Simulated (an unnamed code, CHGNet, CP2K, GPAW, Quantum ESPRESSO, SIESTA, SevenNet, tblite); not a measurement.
# SIESTA on void in Rb2H4Pd (98 atoms): settings against a plane-wave reference, part 2 of 2

How do the settings of SIESTA change the result for void in Rb2H4Pd (98 atoms)? A plane-wave run serves as the yardstick.

Program: SIESTA 5.4.2; the method stands at each step. Banners, paths, timers and routine set-up lines are dropped from the logs unmarked, and long logs keep their key lines alone; longer cuts are marked. The potentials were converted by us to PSML.

So far. Step 2 (PBE, DZP, shift 0.01 Ry, mesh 300 Ry): Forces lie 9.6 % from the reference's; the SCF took 76 steps. Step 3 (PBEsol, DZP, shift 0.01 Ry, mesh 300 Ry): Against the first run (9.6 %), the force difference from the reference is 15 %; the model has changed, so this is no error of the program alone.

In doubt: a PseudoDojo file used here is known to give poor structures and forces (steps 2, 3, 4, 5), which bears on pressures, cells, forces and phonons.

### Step 4. PBE, TZP, shift 0.01 Ry, mesh 300 Ry

Method: Kohn-Sham DFT, PBE, PseudoDojo 0.4.1 norm-conserving pseudopotentials (converted to PSML), numerical atomic orbitals (TZP), diagonalisation.

The pseudopotential files are exchanged too: the .psml files are now those for PBE.

Input file input.fdf:

```
SystemLabel cell
NumberOfAtoms 98
NumberOfSpecies 3
%block ChemicalSpeciesLabel
  1 37 Rb
  2 1 H
  3 46 Pd
%endblock ChemicalSpeciesLabel
LatticeConstant 1.0 Ang
%block LatticeVectors
  11.65400 0.00000 0.00000
  0.00000 11.65400 0.00000
  0.00000 0.00000 16.99000
%endblock LatticeVectors
PAO.BasisSize TZP
PAO.EnergyShift 0.01 Ry
XC.Functional GGA
XC.Authors PBE
MeshCutoff 300 Ry
%block kgrid_Monkhorst_Pack
  1 0 0 0.0
  0 1 0 0.0
  0 0 1 0.0
%endblock kgrid_Monkhorst_Pack
SolutionMethod diagon
OccupationFunction FD
ElectronicTemperature 580 K
SCF.Mixer.Method Pulay
SCF.Mixer.Weight 0.05
SCF.Mixer.History 8
SCF.Mix Hamiltonian
MaxSCFIterations 300
SCF.DM.Tolerance 1e-04
SCF.H.Tolerance 1.0e-3 eV
WriteForces T
Write.HirshfeldPop T
Write.VoronoiPop T
Write.DM F
Write.H F
XML.Write F
AtomicCoordinatesFormat Fractional
%block AtomicCoordinatesAndAtomicSpecies
[... 98 atom lines left out: the same atoms as in the first run ...]
%endblock AtomicCoordinatesAndAtomicSpecies
```

Run with:

```console
$ OMP_NUM_THREADS=1 mpirun -np 2 siesta < input.fdf > output.txt
```

What it wrote:

```text
Version         : 5.4.2
reinit: System Name:
reinit: System Label: cell
initatom: Reading input for the pseudopotentials and atomic orbitals ----------
Species number:   1 Atomic number:   37 Label: Rb
Species number:   2 Atomic number:    1 Label: H
Species number:   3 Atomic number:   46 Label: Pd
Ground state valence configuration (from tables):   5s01  5p00  4d00  4f00
Ground state valence configuration (from tables):   1s01  2p00  3d00  4f00
Ground state valence configuration (from tables):   5s01  5p00  4d09  4f00
---- Processing specs for species: Rb
GGA--PBE XC_GGA_X_PBE--XC_GGA_C_PBE pb
Semicore shell(s) with  8 electrons included in the valence for Rb
---- Processing specs for species: H
GGA--PBE XC_GGA_X_PBE--XC_GGA_C_PBE pb
---- Processing specs for species: Pd
[... lines left out ...]
Total number of electrons:   560.000000
[... lines left out ...]
stepf: Fermi-Dirac step function
        iscf     Eharris(eV)        E_KS(eV)     FreeEng(eV)     dDmax    Ef(eV) dHmax(eV)
[... lines left out ...]
SCF Convergence by DM+H criterion
[... lines left out ...]
SCF cycle converged after 97 iterations
[... lines left out ...]
   Max    1.974937
[... lines left out ...]
   Max    1.974937    constrained
Stress tensor Voigt[x,y,z,yz,xz,xy] (kbar):       -3.98       -5.73        4.42        0.35       -0.52        0.81
[... lines left out ...]
siesta: Etot    =    -73110.365751
siesta: FreeEng =    -73110.476637
siesta: Final energy (eV):
siesta:  Band Struct. =  -13145.818031
siesta:       Kinetic =   23553.118076
siesta:       Hartree =   32214.459974
siesta:         Exch. =  -13070.605727
siesta:         Corr. =    -880.701651
siesta:   Exch.-corr. =  -13951.307378
siesta:  Ion-electron =  -89810.990838
siesta:       Ion-ion =  -25115.645586
siesta:         Total =  -73110.365751
siesta:         Fermi =      -4.503295
siesta: Stress tensor (static) (eV/Ang**3):
siesta:    -0.002486    0.000507   -0.000323
siesta:     0.000507   -0.003575    0.000216
siesta:    -0.000323    0.000216    0.002760
siesta: Cell volume =       2307.509015 Ang**3
siesta: Pressure (static):
siesta:                Solid            Molecule  Units
siesta:           0.00001198         -0.00005640  Ry/Bohr**3
siesta:           0.00110030         -0.00517832  eV/Ang**3
siesta:           1.76287114         -8.29657996  kBar
    Orbital volume contribution        =         109.180353 eV
    (Free)E + p_basis*V_orbitals       =      -73001.296284 eV
    (Free)Eharris+ p_basis*V_orbitals  =      -73001.296297 eV
Hirshfeld Atomic Populations:
Atom #   charge [q] valence [e]  Species
     1     0.356883    8.643117  Rb
     2     0.335334    8.664666  Rb
     3     0.353876    8.646124  Rb
[...]
5    -0.157352    1.157352  H
     6    -0.157833    1.157833  H
     7    -0.163574    1.163574  H
[...]
13    -0.067039   18.067039  Pd
    14    -0.069446   18.069446  Pd
[...]
26    -0.068551   18.068551  Pd
[...]
--------------------
 Total    -0.000028
Voronoi Atomic Populations:
Atom #   charge [q] valence [e]  Species
[...]
90     0.210569   17.789431  Pd
    91     0.276958    8.723042  Rb
    92     0.277578    8.722422  Rb
[...]
96    -0.075864    1.075864  H
    97    -0.186492    1.186492  H
    98     0.195834   17.804166  Pd
--------------------
 Total    -0.000028
```

Compared with the plane-wave run:

* r.m.s. force component: 0.3835 eV/Å
* r.m.s. difference of force components: 32.44 meV/Å
* longest difference of force vectors: 172.5 meV/Å
* force difference over r.m.s. force: 8.95 %
* slope of forces against the reference's: 1.056
* correlation of force components: 0.9978
* pressure: 0.1763 GPa
* pressure difference: 0.0975 GPa

Against the first run (9.6 %), the force difference from the reference is 9.0 %, with 966 basis functions against 798.

The run ends at a pressure of 0.18 GPa, with forces up to 2.1 eV/Å.

### Step 5. PBE, DZP, shift 0.005 Ry, mesh 300 Ry

Method: Kohn-Sham DFT, PBE, PseudoDojo 0.4.1 norm-conserving pseudopotentials (converted to PSML), numerical atomic orbitals (DZP), diagonalisation.

Edit input.fdf of step 4 so:

```diff
@@ -14,4 +14,4 @@
 %endblock LatticeVectors
-PAO.BasisSize TZP
-PAO.EnergyShift 0.01 Ry
+PAO.BasisSize DZP
+PAO.EnergyShift 0.005 Ry
 XC.Functional GGA
```

What it wrote:

```text
Version         : 5.4.2
reinit: System Name:
reinit: System Label: cell
initatom: Reading input for the pseudopotentials and atomic orbitals ----------
Species number:   1 Atomic number:   37 Label: Rb
Species number:   2 Atomic number:    1 Label: H
Species number:   3 Atomic number:   46 Label: Pd
Ground state valence configuration (from tables):   5s01  5p00  4d00  4f00
Ground state valence configuration (from tables):   1s01  2p00  3d00  4f00
Ground state valence configuration (from tables):   5s01  5p00  4d09  4f00
---- Processing specs for species: Rb
GGA--PBE XC_GGA_X_PBE--XC_GGA_C_PBE pb
Semicore shell(s) with  8 electrons included in the valence for Rb
---- Processing specs for species: H
GGA--PBE XC_GGA_X_PBE--XC_GGA_C_PBE pb
---- Processing specs for species: Pd
[... lines left out ...]
Total number of electrons:   560.000000
[... lines left out ...]
stepf: Fermi-Dirac step function
        iscf     Eharris(eV)        E_KS(eV)     FreeEng(eV)     dDmax    Ef(eV) dHmax(eV)
[... lines left out ...]
SCF Convergence by DM+H criterion
[... lines left out ...]
SCF cycle converged after 66 iterations
[... lines left out ...]
   Max    1.831365
[... lines left out ...]
   Max    1.831365    constrained
Stress tensor Voigt[x,y,z,yz,xz,xy] (kbar):       -9.05      -10.71       -1.26        0.36       -0.50        1.20
[... lines left out ...]
siesta: Etot    =    -73123.128691
siesta: FreeEng =    -73123.238407
siesta: Final energy (eV):
siesta:  Band Struct. =  -13419.518532
siesta:       Kinetic =   23521.383886
siesta:       Hartree =   32177.290010
siesta:         Exch. =  -13066.505874
siesta:         Corr. =    -880.817138
siesta:   Exch.-corr. =  -13947.323012
siesta:  Ion-electron =  -89984.739062
siesta:       Ion-ion =  -24889.740512
siesta:         Total =  -73123.128691
siesta:         Fermi =      -4.947171
siesta: Stress tensor (static) (eV/Ang**3):
siesta:    -0.005648    0.000748   -0.000315
siesta:     0.000748   -0.006685    0.000222
siesta:    -0.000315    0.000222   -0.000786
siesta: Cell volume =       2307.509015 Ang**3
siesta: Pressure (static):
siesta:                Solid            Molecule  Units
siesta:           0.00004763         -0.00001471  Ry/Bohr**3
siesta:           0.00437305         -0.00135073  eV/Ang**3
siesta:           7.00639736         -2.16411399  kBar
    Orbital volume contribution        =         115.476193 eV
    (Free)E + p_basis*V_orbitals       =      -73007.762215 eV
    (Free)Eharris+ p_basis*V_orbitals  =      -73007.762215 eV
Hirshfeld Atomic Populations:
Atom #   charge [q] valence [e]  Species
     1     0.377343    8.622657  Rb
     2     0.358063    8.641937  Rb
     3     0.374327    8.625673  Rb
[...]
5    -0.148339    1.148339  H
     6    -0.148831    1.148831  H
     7    -0.154647    1.154647  H
[...]
13    -0.143500   18.143500  Pd
    14    -0.145951   18.145951  Pd
[...]
26    -0.145363   18.145363  Pd
[...]
--------------------
 Total    -0.000015
Voronoi Atomic Populations:
Atom #   charge [q] valence [e]  Species
[...]
90     0.128156   17.871844  Pd
    91     0.274690    8.725310  Rb
    92     0.276228    8.723772  Rb
[...]
96    -0.054809    1.054809  H
    97    -0.164077    1.164077  H
    98     0.113519   17.886481  Pd
--------------------
 Total    -0.000015
```

Against the reference:

```
r.m.s. force component                  : 0.3645 eV/Å
r.m.s. difference of force components   : 50.33 meV/Å
longest difference of force vectors     : 161.8 meV/Å
force difference over r.m.s. force      : 13.88 %
slope of forces against the reference's : 0.9961
correlation of force components         : 0.9904
pressure                                : 0.7006 GPa
pressure difference                     : 0.6218 GPa
```

Against the first run (9.6 %), the force difference from the reference is 14 %.

### Step 6. All runs compared

Differences are against the plane-wave reference, forces as r.m.s. over components; share is that over the reference's r.m.s. force, slope the least-squares factor from reference forces to these. Total energies of different programs have different zeros and aren't compared.

| run | Δ force, r.m.s. (meV/Å) | share (%) | slope | Δ pressure (GPa) |
| --- | --- | --- | --- | --- |
| SIESTA PBE, DZP, shift 0.01 Ry, mesh 300 Ry | 34.7 | 9.56 | 1.054 | 0.226 |
| SIESTA PBEsol, DZP, shift 0.01 Ry, mesh 300 Ry | 56.1 | 15.5 | 1.108 | -0.833 |
| SIESTA PBE, TZP, shift 0.01 Ry, mesh 300 Ry | 32.4 | 8.95 | 1.056 | 0.0975 |
| SIESTA PBE, DZP, shift 0.005 Ry, mesh 300 Ry | 50.3 | 13.9 | 0.996 | 0.622 |

Mean charges by element (e), by run and scheme:

| run | scheme | Rb | H | Pd |
| --- | --- | --- | --- | --- |
| reference | Löwdin | +0.67 | -0.44 | +0.67 |
| SIESTA PBE, DZP, shift 0.01 Ry, mesh 300 Ry | Hirshfeld | +0.36 | -0.16 | -0.06 |
| SIESTA PBEsol, DZP, shift 0.01 Ry, mesh 300 Ry | Hirshfeld | +0.35 | -0.16 | -0.07 |
| SIESTA PBE, TZP, shift 0.01 Ry, mesh 300 Ry | Hirshfeld | +0.36 | -0.16 | -0.06 |
| SIESTA PBE, DZP, shift 0.005 Ry, mesh 300 Ry | Hirshfeld | +0.38 | -0.16 | -0.14 |

The reference's Löwdin charges lack the electrons that the projection spills, 0.034 e an atom on average.

### Step 7. Outcome

- nearest in forces: SIESTA PBE, TZP, shift 0.01 Ry, mesh 300 Ry, 9.0 %

**Reading.** The PBE runs in local orbitals differ by 9.0 % (SIESTA PBE, TZP, shift 0.01 Ry, mesh 300 Ry) to 14 % (SIESTA PBE, DZP, shift 0.005 Ry, mesh 300 Ry); basis, grid and potentials can all enter. Rows with another functional or a dispersion term differ by 15 % (SIESTA PBEsol, DZP, shift 0.01 Ry, mesh 300 Ry), which mixes the change of model with differences of basis and potentials. SIESTA PBE, TZP, shift 0.01 Ry, mesh 300 Ry needed 97 SCF steps. Charges hang on scheme and program or settings: among these rows the mean for Pd runs from -0.14 to +0.67 e, even in sign. A potential file of the SIESTA runs is in doubt, which bears on their forces and pressure. The runs have no spin polarisation, so any moments at edges, vacancies or dangling bonds can't form. The electronic-structure runs sample only Γ, in a cell whose shortest periodic width is 12 Å, which is coarse for a cell with partly filled levels.

[Also dropped from logs without a mark: logging warnings of Python, and SIESTA's first energy breakdown and zero terms.]

[Logs are printed without paths, hosts, clocks, repeated set-up lines and the standing remarks that a program may print on its own settings, such as how far it seeks lower states.]

[Hosts, paths, dates, database ids (printed as entryN), source tags and the programs' standing remarks are cut or masked in the printed files.]

[This study's Quantum ESPRESSO runs used version 7.5.]
